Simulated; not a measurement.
# NiS2 (model structure): what the settings do to the optical spectrum

Settings are changed, step by step, from a base run on NiS2 (model structure). The structure is a model built here, which may or may not match a known phase.

Method: DFT, PBE+U, plane-wave PAW, default files, scalar-relativistic, independent-particle optical response without local fields.

Most raw output is cut from this account.

## Step 1: The structure

The cell holds 3 atoms: 1 Ni and 2 S. Its edges and angles: a = 3.573 Å, b = 3.573 Å, c = 28.647 Å, α = 90.0°, β = 90.0°, γ = 60.0°. All O replaced by S in a single layer of NiO2. Vacuum lies along c. The height across the vacuum is the one that the program set for its solve, not the one typed.

## Step 2: Relaxation

Spectra hang on bond lengths, so the cell is first brought to its minimum.

This step: DFT, PBE+U, plane-wave PAW, default files, scalar-relativistic, relaxation.

The input, input.yaml:

```yaml
crystal:
  lattice:
    - [3.57323786, 0.0, 0.0]
    - [1.78661893, 3.09451476, 0.0]
    - [0.0, 0.0, 17.90212731]
  atoms:
    - { symbol: Ni, position: [0.33333333, 0.33333333, 0.5], spin: 1.0 }
    - { symbol: S, position: [0.0, 0.0, 0.5676938] }
    - { symbol: S, position: [0.66666667, 0.66666667, 0.4323062] }
  periodic: [true, true, false]
magnetization:
  spin_polarized: true
kpoints:
  mp_grid: { grid: [9, 9, 1] }
scf:
  occupations: { method: fermi_dirac, width: 0.05 }
hamiltonian:
  xc: pbe
  pseudopotentials: { kind: paw }
  hubbard: [{ species: Ni, l: d, u_eff: 6.2 }]
output:
  forces: true
  stress: true
relax:
  f_tol: 0.02
  max_steps: 50
  cell: {}
```

Run with:

```console
$ dft run input.yaml --threads 4 --pin off --max-ram 8192MiB --backend cpu --events-out ev --progress --plain --runs-dir out
```

Wall time 42 s (4 threads of Intel Xeon Platinum 8488C (Sapphire Rapids), shared host); peak memory 0.84 GiB; 2.5 min of CPU time.

With the open boundary the program solves in a cell lengthened to 28.6 Å along the normal; volumes below are of that cell.

The steps of the relaxation:

```
step  energy less that of the first step (eV)  largest force component (eV/Å)  volume (Å³)
   1                                   0.0000                          0.6779       316.77
   2                                  -0.1090                          0.3715       307.71
   3                                  -0.2221                          0.3715       278.29
   4                                  -0.2330                          0.1024       278.35
   5                                  -0.2341                          0.0040       276.98
   6                                  -0.2341                          0.0054       277.67
  7*                                  -0.2330                          0.0057       277.67
  7*                                  -0.2330                          0.0057       277.67
```

Relaxation steps marked * repeat the geometry before them on a plane-wave basis chosen anew for their cell, so energy and pressure can jump there.

The run keeps the 12 symmetry operations that it works with, so distortions that break them were not tested.

```
cell as run  before  after  change
      a (Å)   3.573  3.345  -6.4 %
      b (Å)   3.573  3.345  -6.4 %
```

The atoms that moved most (Å, along periodic axes as changes of fractional coordinates times the final cell, across vacuum about the mean position):

| atom | dx | dy | dz | length |
| --- | --- | --- | --- | --- |
| S2 | 0.000 | 0.000 | -0.034 | 0.034 |
| S3 | 0.000 | 0.000 | 0.034 | 0.034 |

The relaxed structure:

```xyz
3
Lattice="3.3455 0.0000 0.0000 1.6727 2.8973 0.0000 0.0000 0.0000 28.6475" Properties=species:S:1:pos:R:3
Ni    1.6727    0.9658    8.9511
S     0.0000    0.0000   10.1289
S     3.3455    1.9315    7.7732
```

The relaxation ends with a largest force component of 0.0057 eV/Å. No moment survives the cycle: this start ends non-magnetic.

## Step 3: Spectrum

With the density converged, the vertical transitions are summed over the zone.

This step: DFT, PBE+U, plane-wave PAW, default files, scalar-relativistic, independent-particle optical response without local fields.

input.yaml, the sections that differ from step 2:

```yaml
crystal:
  lattice:
    - [3.3454592692, 0.0, 0.0]
    - [1.6727296346, 2.8972527144, 0.0]
    - [0.0, 0.0, 17.36]
  atoms:
    - { symbol: Ni, position: [0.3333333333, 0.3333333333, 0.5] }
    - { symbol: S, position: [0.0, 0.0, 0.567850347] }
    - { symbol: S, position: [0.6666666667, 0.6666666667, 0.432149653] }
scf:
  occupations: { method: gaussian, width: 0.02 }
output:
  optics:
    e_range: [0, 15]
    de: 0.05
    sigma: 0.1
    nscf_kmesh: { grid: [18, 18, 1] }
    bands: { spectra_wanted_up_to: 15 }
# kpoints, hamiltonian: as in step 2
# magnetization: removed
# relax: removed
```

Elapsed: 15 s, on 4 threads; peak memory 1 GiB.

Read-outs, printed or worked out from the files:

| Quantity | Value |
| --- | --- |
| static polarisability along x | 13.65 Å |
| onset (0.5 % absorbance, or the direct gap if higher) | 0.8667 eV |
| strongest absorbance peak | 1.331 eV |
| peak absorbance | 17.70 % |
| least direct gap on the mesh | 0.8667 eV |
| bands summed | 50 |
| spectra valid up to | 21.32 eV |
| program's estimate of the k-sum error in Im epsilon | 0.12 % |
| electrons in the f-sum | 14.38 |

The absorbance of the free sheet, E ∥ x or y has structure finer than the step of the table below, so its rows give means over 0.5 eV, whole bins alone (the curve runs from 0 to 15 eV). Peaks (eV: height): 1.35: 17.7, 2.75: 10.8, 5.20: 5.91, 7.65: 12.7, 8.35: 11.8, 12.00: 14.0.

The absorbance of the free sheet, E ∥ x or y by photon energy; means over each step:

photon energy (eV), absorbance of the free sheet, E ∥ x or y (%) and a bar:
```
      0.5        0.1 
      1.0        9.2 ##################
      1.5       14.9 ##############################
      2.0       10.5 #####################
      2.5        9.0 ##################
      3.0        9.4 ###################
      3.5        7.3 ###############
      4.0        3.0 ######
      4.5        3.5 #######
      5.0        5.0 ##########
      5.5        5.1 ##########
      6.0        4.1 ########
      6.5        2.3 ####
      7.0        2.5 #####
      7.5        9.1 ##################
      8.0        9.2 ##################
      8.5       10.9 ######################
      9.0       10.0 ####################
      9.5        9.7 ###################
     10.0        9.6 ###################
     10.5        8.2 ################
     11.0        9.4 ###################
     11.5       12.6 #########################
     12.0       12.7 ##########################
     12.5       10.1 ####################
     13.0        9.7 ###################
     13.5        8.2 ################
     14.0        7.6 ###############
     14.5        6.1 ############
```

## Step 4: Uniaxial strain, x +4.0 %

How does the response follow a deformation of the cell?

input.yaml, the sections that differ from step 3:

```yaml
crystal:
  lattice:
    - [3.4792776399, 0.0, 0.0]
    - [1.73963882, 2.8972527144, 0.0]
    - [0.0, 0.0, 17.36]
  atoms:
    - { symbol: Ni, position: [0.3333333333, 0.3333333333, 0.5] }
    - { symbol: S, position: [0.0, 0.0, 0.567850347] }
    - { symbol: S, position: [0.6666666667, 0.6666666667, 0.432149653] }
output:
  optics:
    e_range: [0, 15]
    de: 0.05
    sigma: 0.1
    nscf_kmesh: { grid: [16, 16, 1] }
    bands: { spectra_wanted_up_to: 15 }
# kpoints, scf, hamiltonian: as in step 3
```

Wall time 23 s (4 threads); peak memory 1.3 GiB; 86 s of CPU time.

Numbers from this step:

* static polarisability along x: 16.22 Å
* onset (0.5 % absorbance, or the direct gap if higher): 0.7519 eV
* strongest absorbance peak: 1.434 eV
* peak absorbance: 14.22 %
* least direct gap on the mesh: 0.7519 eV
* bands summed: 51
* spectra valid up to: 20.84 eV
* program's estimate of the k-sum error in Im epsilon: 0.16 %
* electrons in the f-sum: 14.32

The atoms keep their fractional positions in the strained cell; they aren't relaxed.

The static polarisability goes from 13.7 to 16.2 Å, the least direct gap goes from 0.867 to 0.752 eV, the onset goes from 0.867 to 0.752 eV and the strongest peak goes from 1.33 to 1.43 eV, at 1.6 times the base run's time.

## Step 5: Sum at the mesh points, 16×16×1

Without k·p interpolation the sum runs over the mesh points alone, as most programs do it; it is cheaper and noisier.

input.yaml, as its differences from that of step 4:

```diff
@@ -2,4 +2,4 @@
   lattice:
-    - [3.4792776399, 0.0, 0.0]
-    - [1.73963882, 2.8972527144, 0.0]
+    - [3.3454592692, 0.0, 0.0]
+    - [1.6727296346, 2.8972527144, 0.0]
     - [0.0, 0.0, 17.36]
@@ -23,2 +23,3 @@
     nscf_kmesh: { grid: [16, 16, 1] }
+    kdotp_interpolation: "off"
     bands: { spectra_wanted_up_to: 15 }
```

Elapsed: 6.2 s, on 4 threads; peak memory 0.65 GiB; 21 s of CPU time.

Numbers from this step:

- static polarisability along x: 13.68 Å
- least direct gap on the mesh: 0.9069 eV
- bands summed: 50
- spectra valid up to: 21.50 eV
- electrons in the f-sum: 14.38

The sum runs over mesh points 0.14 Å⁻¹ apart with no interpolation, so peaks are partly noise of the mesh and static values carry its error.

The absorbance of the free sheet has structure finer than the step of the table below, so its rows give means over 0.5 eV, whole bins alone (the curve runs from 0 to 15 eV). Peaks (eV: height): base run 1.35: 17.7, 2.75: 10.8, 5.20: 5.91, 7.65: 12.7, 8.35: 11.8, 12.00: 14.0; sum at the mesh points, 16×16×1 1.30: 17.9, 1.60: 19.4, 2.15: 14.5, 7.85: 13.8, 8.40: 13.8, 11.60: 14.0, 12.00: 14.6.

The runs together. Table of absorbance of the free sheet by photon energy; means over each step:

```csv
photon energy (eV),base run (%),"sum at the mesh points, 16×16×1 (%)"
0.5,0.0761,0.0262
1.0,9.18,9.28
1.5,14.9,15.5
2.0,10.5,10.3
2.5,9.04,8.47
3.0,9.41,9.24
3.5,7.29,7.24
4.0,3.00,2.93
4.5,3.45,3.50
5.0,4.99,5.06
5.5,5.10,5.03
6.0,4.08,4.08
6.5,2.28,2.29
7.0,2.53,2.58
7.5,9.11,8.62
8.0,9.15,9.09
8.5,10.9,11.0
9.0,9.96,10.4
9.5,9.67,9.16
10.0,9.57,9.60
10.5,8.20,8.31
11.0,9.43,9.80
11.5,12.6,12.6
12.0,12.7,12.5
12.5,10.1,9.64
13.0,9.65,10.0
13.5,8.21,8.33
14.0,7.62,7.30
14.5,6.14,6.13
```

The static polarisability stays at 13.7 Å and the least direct gap goes from 0.867 to 0.907 eV, in 42 % of the base run's time.

## Step 6: Cost and result

Times are for 4 threads of Intel Xeon Platinum 8488C (Sapphire Rapids), shared host. The runs compared:

| no. | run | static polarisability along x (Å) | least direct gap on the mesh (eV) | time | memory (GiB) |
| --- | --- | --- | --- | --- | --- |
| 1 | spectrum | 13.65 | 0.8667 | 15 s | 1.0 |
| 2 | uniaxial strain, x +4.0 % | 16.22 | 0.7519 | 23 s | 1.3 |
| 3 | sum at the mesh points, 16×16×1 (k not converged) | 13.68 | 0.9069 | 6.2 s | 0.65 |

## Step 7: What came out

```yaml
static_polarisability_along_x: 13.7 Å
onset_0p5_absorbance_or_the_direct_gap_if_higher: 0.867 eV
strongest_absorbance_peak: 1.33 eV
peak_absorbance: 17.7 %
```

In words: The static polarisability moves most in “uniaxial strain, x +4.0 %” (+19 %). It changes by under 1 % in “sum at the mesh points, 16×16×1”. Lines 0.1 eV wide carry a tail of absorption under the direct gap, past the threshold already at 0.72 eV. Across the runs of step 6 the static polarisability along x runs from 13.7 Å (spectrum) to 16.2 Å (uniaxial strain, x +4.0 %), while the wall time spans a factor of 3.7. Excitons and phonon-assisted transitions are missing, and so are local fields. In the base run ε includes the program's bounded estimate of what the bands above those summed add. The run has no spin polarisation. A start with parallel moments lost them; other magnetic orders weren't tried. In the base run the cell is 17.4 Å high, and the in-plane polarisability is (ε − 1) times that height over 4π; a run in another cell uses its own height.

[Logs are printed without paths, hosts, clocks, repeated set-up lines and the standing remarks that a program may print on its own settings, such as how far it seeks lower states.]

[Hosts, paths, dates, database ids (printed as entryN), source tags and the programs' standing remarks are cut or masked in the printed files.]
